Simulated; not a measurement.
# Al_i (8-fold void) (+3) in a 80-atom cell of Al2O3 (R-3c), part 2 of 2

One charge state (+3) of a self-interstitial in Al2O3 (R-3c), run in a cell of 80 host atoms with 1 Al put in.

Plane-wave PAW DFT, PBEsol; relaxation and single points of a defect supercell at fixed charge in a uniform background.

So far: The structure; Geometry, PBEsol.

## Step 3: Levels and charges at this geometry

Level of this step: plane-wave PAW DFT, PBEsol; single point of a charged defect supercell on the structure relaxed with PBEsol.

The relaxed structure is kept and the sampling changed to a 2×2×2 shifted mesh. This run also reports how far each state near the gap is spread.

The sampling is now a 2×2×2 shifted mesh.

Input file qp3.point/input.yaml:

```yaml
crystal:
  checkpoint: "../qp3.relax.run"
  host: checkpoint
total_charge: 3
basis:
  ecutwfc: 420
  xc_grid: 2
hamiltonian:
  xc: pbesol
kpoints:
  mp_grid: { grid: [2, 2, 2], shift: [0.5, 0.5, 0.5] }
scf:
  occupations: { method: fermi_dirac, width: 0.01 }
  max_iter: 60
output:
  forces: true
  eigenvalues: true
  charged_corrections:
    epsilon: [3.3, 3.3, 3.26]
    static_epsilon: [9.72, 9.72, 11.81]
    defect_position: [0.494839, 0.495925, 0.009237]
  eigenstates: { localisation: true }
  populations: true
  band_densities: [{ bands: [v1, v1] }, { bands: [c1, c1] }]
  write_density: true
  write_potential: true
  volumetric_format: npy
  elf: true
checkpoint:
  read: "../qp3.relax.run"
  write: "../qp3.point.run"
  compress: false
  write_wavefunctions: false
  write_every: 100000
```

Run with:

```console
$ dft run input.yaml --threads 8 --pin off --max-ram 22609MiB --backend cpu --events-out ev --progress --plain --runs-dir out
```

Numbers of over 12 decimals in the logs are rounded to 6 here.

Log:

```text
[...]
crystal.checkpoint: the structure is that of <dir>, a `relax` run, at its step 5: its result, under pbesol at a charge of 3 e; 81 atoms read, 0 with a starting moment; crystal.structure_sha256 for this input is
[...]
Crystal: 81 atoms, lattice volume = 684.980 Å³
Basis set: ecut = 420 eV, 13367 PW (Γ), exchange–correlation on 144×144×144 points (8 copies of the dense FFT grid, shifted against one another)
Bands: 273, of which v1, the nominal top of the filled ones, is band 192 counted from 1 (191 counted from 0)
Symmetry: 1 space group operations
[...]
k-points: 4 of 8 (time reversal used)
[...]
SCF iter   6: F=-44386.206181 eV  HF=-44386.206181 eV  |F-HF|=2.64e-9  |Δ(HF+E_count)|=   6.54e-8  Δρ=1.16e-6  dr2=7.11e-9  ethr=2.60e-11  ⟨swp⟩=6.2  Hψ=5920  notcnv=0
SCF 1 converged in 6 iterations: F = -44386.206181 eV  dr2 = 7.11e-9
[...]
SCF converged after 6 iterations
Free energy (F): -44386.206181 eV
[...]
Internal energy: -44386.206181 eV  (E = F + TS)
E sigma→0 (E₀):  -44386.206181 eV
Fermi energy:    10.820692 eV
[...]
--- Forces (eV/Å), atoms counted from 1 ---
  atom   1  Al    -0.00076510    -0.00210704     0.00454203
  atom   2  Al    -0.00201013    -0.00178505     0.00011391
  [... 7 atoms left out ...]
  atom  10  O     -0.00786259     0.00667439    -0.00693299
  [... 1 atom left out ...]
  atom  12  Al    -0.00352936     0.00189794     0.00623267
  [... 15 atoms left out ...]
  atom  28  O      0.00400668     0.01145878     0.00689527
  [... 7 atoms left out ...]
  atom  36  O      0.01173751     0.00270938    -0.00595782
  [... 10 atoms left out ...]
  atom  47  O     -0.00848616    -0.00629649     0.01113545
  [... 11 atoms left out ...]
  atom  59  O      0.00084615    -0.01103766    -0.00719964
  [... 3 atoms left out ...]
  atom  63  Al    -0.00149344     0.00495869    -0.00382622
  [... 11 atoms left out ...]
  atom  75  O      0.00888963    -0.00652734     0.00779156
  [... 5 atoms left out ...]
  atom  81  Al     0.00026957     0.00061303    -0.00400746
  max |Σ_I F_I| component: 3.14e-7 eV/Å
[...]
F Makov-Payne    = n/a  (the rows are of the electrons' constant alone; dft place-levels tells what screens the charge)
[...]
--- Band table (eV) ---
[...]
[... further k-points left out ...]
--- Löwdin populations: 81 sites ---
  site symbol       q [e]
     0     Al      1.7056
     1     Al      1.6996
  [... 7 atoms left out ...]
     9      O      6.7339
  [... 1 atom left out ...]
    11     Al      1.7286
  [... 15 atoms left out ...]
    27      O      6.7339
  [... 7 atoms left out ...]
    35      O      6.7339
  [... 10 atoms left out ...]
    46      O      6.7339
  [... 11 atoms left out ...]
    58      O      6.7339
  [... 3 atoms left out ...]
    62     Al      1.7286
  [... 11 atoms left out ...]
    74      O      6.7339
  [... 5 atoms left out ...]
    80     Al      1.7595
  spilling = 0.008050 (of n_electrons = 384.000000)
--- Band densities, each state counted as filled ---
  window                                       electrons  max residual (eV)  cut levels
  bands: [v1, v1]                               2.000000             3.4e-9           1
  bands: [c1, c1]                               2.000000             8.6e-5           0
```

Wall time 39 s (8 threads of Arm Neoverse V2, shared host); peak memory 3.7 GiB; 5 min of CPU time.

In the SCF lines HF is the Harris–Foulkes energy and dr2 the Hartree energy of the density residual, in eV; the loop may stop once dr2 is under the threshold and the program's other checks hold. Hψ counts applications of the Hamiltonian.

Under PBEsol at a 2×2×2 shifted mesh the largest force component on this structure is 0.02 eV/Å.

States next to the filling edge at the first k-point, on the run's own zero (eigenstates.tsv). The participation number counts the atoms that a state is spread over, of 81; bands count from 0.

| spin | band | energy (eV) | occupation | participation | largest share on | share |
| --- | --- | --- | --- | --- | --- | --- |
| both | 186 | 7.495 | 2.00 | 31.2 | O37 | 0.09 |
| both | 187 | 7.498 | 2.00 | 34.1 | O58 | 0.05 |
| both | 188 | 7.561 | 2.00 | 24.2 | O7 | 0.11 |
| both | 189 | 7.561 | 2.00 | 24.2 | O30 | 0.10 |
| both | 190 | 7.695 | 2.00 | 36.9 | O7 | 0.05 |
| both | 191 | 7.696 | 2.00 | 36.9 | O30 | 0.05 |
| both | 192 | 13.938 | 0.00 | 77.7 | O10 | 0.02 |
| both | 193 | 15.400 | 0.00 | 77.0 | O28 | 0.02 |
| both | 194 | 16.129 | 0.00 | 49.7 | Al63 | 0.05 |
| both | 195 | 16.562 | 0.00 | 64.3 | Al12 | 0.03 |
| both | 196 | 16.604 | 0.00 | 49.1 | O28 | 0.05 |

Under PBEsol at the first k-point of a 2×2×2 shifted mesh, the highest filled state is spread over 37 of 81 atoms, and the lowest empty one, 6.24 eV above it, is spread over 78 of 81 atoms.

Valence electrons by atom (Löwdin), nearest atoms first, with the excess over far atoms of the same element, which can also hold differences between inequivalent host sites (the log counts sites from 0):

| atom | distance from the centre (Å) | electrons | excess |
| --- | --- | --- | --- |
| Al81 | 0.08 | 1.760 | 0.055 |
| O47 | 1.81 | 6.734 | -0.034 |
| O10 | 1.82 | 6.734 | -0.034 |
| O28 | 1.86 | 6.734 | -0.034 |
| O59 | 1.87 | 6.734 | -0.034 |
| O75 | 1.92 | 6.734 | -0.034 |
| O36 | 1.92 | 6.734 | -0.034 |
| Al63 | 2.32 | 1.729 | 0.024 |

Smooth density of the highest filled band in the ac plane at fractional y = 0.496, through the centre, with atoms of O and Al within 0.45 Å of it.

Ten steps, logarithmic in the rise over the least value, from '_' (0.000 Å⁻³) to '@' (0.060 Å⁻³), each cell a mean:
```
______::----::______________________..::..__________....__
::..__::==****==::__________________..--++==::______..::::
--::....::**####++::__________________::++**==..____..::--
----::..__::==**++--..__________________..====::______..::
..::::..______::--::________________________....__________
____..____________________________________________________
________..::::::..______....__________..::::..____________
::..____::==****==..____......________::==++==::____....::
--::..__..==%%@@%%==..____........____::++##%%**--..__..::
::::..____::++%%@@##--..____......______::++####++::____..
__....______..::==++==..__________________..::====::..____
______....________::::..____________....______..::....____
______..::--::______..______________::----..______________
______..--****==::__________________::++####==::______....
::..____::**%%%%++::______......____..==%%@@@@++::____..::
::::..____--**##**==..______......____..==##%%**--..__..::
......______..--==--..________....______..--====--..______
________________....________________________......________
______________________________________..::..________..::..
--..______..::::..____________________::==++--..____::----
==--..____..--++++::__________________..==**##++--....::==
----::..____::++**++::__________________::==**##**--....::
..::..________..----::..__________________..::==++--..____
______....____________________________________..::::..____
```
Columns run along a (10.3 Å), rows up along c (10.3 Å). Atoms in or near the plane, at fractional coordinates: O at (0.30, 0.12), O at (0.27, 0.62), O at (0.22, 0.37), O at (0.21, 0.88), O at (0.79, 0.12), O at (0.77, 0.63), O at (0.73, 0.38), O at (0.70, 0.88), Al at (0.50, 0.00).

Smooth density of the lowest empty band in the ac plane at fractional y = 0.496, through the centre, with atoms of O and Al within 0.45 Å of it.

Ten steps, logarithmic in the rise over the least value, from '0' (0.02 × 1e-2 Å⁻³) to '9' (4.47 × 1e-2 Å⁻³), each cell a mean:
```
33311223556677544424434554444
33212676356777654427973455434
33321588525666555535996255432
22232257613555433443465145532
21233322202455432345433244543
22222333222344543333445554433
23321012333222455430123554322
12331145223321245541576334321
22232167631222234443589722332
33333237761123333444258741333
44444423541133344444423431334
44444433212333344433333333444
44331222344444433311212444454
44321565244444333203663234444
33331588624443322211676323333
22343268733554322232256402332
22344434422455432233322101332
23345554322344544333333222222
23444444444322345431112333211
13454224334431245541355223211
12355347863444345553489622222
33345537995345566665368851233
34445543786244567776534641133
44333454332455456654444322233
```
Columns run along a (10.3 Å), rows up along c (10.3 Å). Atoms in or near the plane, at fractional coordinates: O at (0.30, 0.12), O at (0.27, 0.62), O at (0.22, 0.37), O at (0.21, 0.88), O at (0.79, 0.12), O at (0.77, 0.63), O at (0.73, 0.38), O at (0.70, 0.88), Al at (0.50, 0.00).

Valence density in the ac plane at fractional y = 0.496, through the centre, with atoms of O and Al within 0.45 Å of it. It is the smooth field of the valence electrons, not physical close to the nuclei.

Values in e/Å³, 13 rows by 16 columns, each cell a mean:
```
0.1 0.2 1.1 1.9 0.5 0.2 0.3 0.2 0.1 0.3 1.4 2.2 0.5 0.2 0.2 0.1
0.2 0.1 0.8 4.4 2.9 0.4 0.2 0.4 0.4 0.2 0.7 3.5 2.1 0.3 0.1 0.3
0.3 0.2 0.1 0.5 1.0 0.4 0.2 0.3 0.3 0.2 0.1 0.4 0.6 0.3 0.2 0.3
0.3 0.2 0.3 0.6 0.4 0.1 0.2 0.3 0.3 0.2 0.3 0.7 0.4 0.1 0.2 0.3
0.4 0.2 0.4 2.6 4.0 0.7 0.1 0.3 0.4 0.2 0.4 2.5 4.4 0.9 0.1 0.3
0.1 0.2 0.2 0.8 3.1 1.7 0.2 0.1 0.2 0.2 0.2 0.6 2.8 1.7 0.2 0.1
0.0 0.1 0.5 0.5 0.3 0.4 0.2 0.1 0.0 0.1 0.5 0.6 0.3 0.4 0.2 0.1
0.1 0.1 0.8 3.8 2.0 0.3 0.1 0.2 0.1 0.1 0.7 3.8 2.4 0.4 0.1 0.2
0.3 0.1 0.2 1.8 2.9 0.7 0.2 0.3 0.4 0.2 0.2 1.4 2.7 0.7 0.2 0.3
0.3 0.2 0.1 0.2 0.4 0.3 0.2 0.2 0.2 0.2 0.1 0.2 0.3 0.2 0.2 0.2
0.4 0.2 0.2 0.9 1.2 0.3 0.2 0.4 0.5 0.2 0.3 1.4 1.9 0.4 0.1 0.3
0.3 0.2 0.2 1.0 4.6 2.4 0.4 0.3 0.5 0.3 0.2 1.3 5.1 2.6 0.2 0.1
0.1 0.2 0.3 0.3 0.9 1.4 0.5 0.1 0.1 0.3 0.3 0.3 0.7 1.1 0.3 0.1
```
Columns run along a (10.3 Å), rows up along c (10.3 Å). Atoms in or near the plane, at fractional coordinates: O at (0.30, 0.12), O at (0.27, 0.62), O at (0.22, 0.37), O at (0.21, 0.88), O at (0.79, 0.12), O at (0.77, 0.63), O at (0.73, 0.38), O at (0.70, 0.88), Al at (0.50, 0.00).

From the caveats of place-levels on the PBEsol run of this state at a 2×2×2 shifted mesh, each cut to its opening words:

- charge +3: it parts from the run at its places by a charge that spreads by about 2.9 Å along one vector (1.4 Å or more is wide), by its potential at epsilon [3.3, 3.3, [...]
- charge +3: its displacements don't fall off away from the defect: farther atoms stand 0.031 Å off the host's places

## Step 4: Summary of results

| Item | Value |
| --- | --- |
| charge | +3 |
| total moment | none, the run has no spin polarisation |
| energy gained in the first finished relaxation of this state as set up | 11.41 eV, from the start as set up |
| largest displacement from the places given at the start | 0.39 Å |
| neighbours of Al81 | O 1.87, O 1.87, O 1.87, O 1.87, O 1.87, O 1.87 Å |
| highest filled state at the first k-point | spread over 37 of 81 atoms |
| lowest empty state at the first k-point | 6.24 eV above it, spread over 78 of 81 atoms |

At charge +3 the cell relaxes by 11.41 eV from its start (a figure that depends in part on that start) in its first finished relaxation; after the last one (PBEsol) atoms stand up to 0.39 Å from the places given at the start; at the first k-point the highest filled state is spread over 37 of 81 atoms and the lowest empty one lies 6.24 eV above it. place-levels (PBEsol) holds charge +3 at 0 μB, and puts (+3/+2) at 5.86 eV (no change of the lowest state) above the valence top, with a gap of 6.03 eV. The energy fell by 11.409 eV from the randomly displaced start; against the sites as typed, Al12 ends farthest off, by 0.39 Å, once the mean shift is taken out. Against a neutral run at the same places, place-levels reads the difference in charge as wide (2.94 Å where it is widest against the cell, wide from 1.36 Å); the carrier so read can be that of either run. Keep in mind: PBEsol makes the gap too small and tends to spread out bound carriers.

[Logs are printed without paths, hosts, clocks, repeated set-up lines and the standing remarks that a program may print on its own settings, such as how far it seeks lower states.]

[Hosts, paths, dates, database ids (printed as entryN), source tags and the programs' standing remarks are cut or masked in the printed files.]

[A defect's name tells the site on which it was built; relaxed atoms can leave that site.]

[For some hosts the program warned that the k-mesh of the response run may be too coarse for force constants and the static dielectric constant; such warnings are not shown here.]
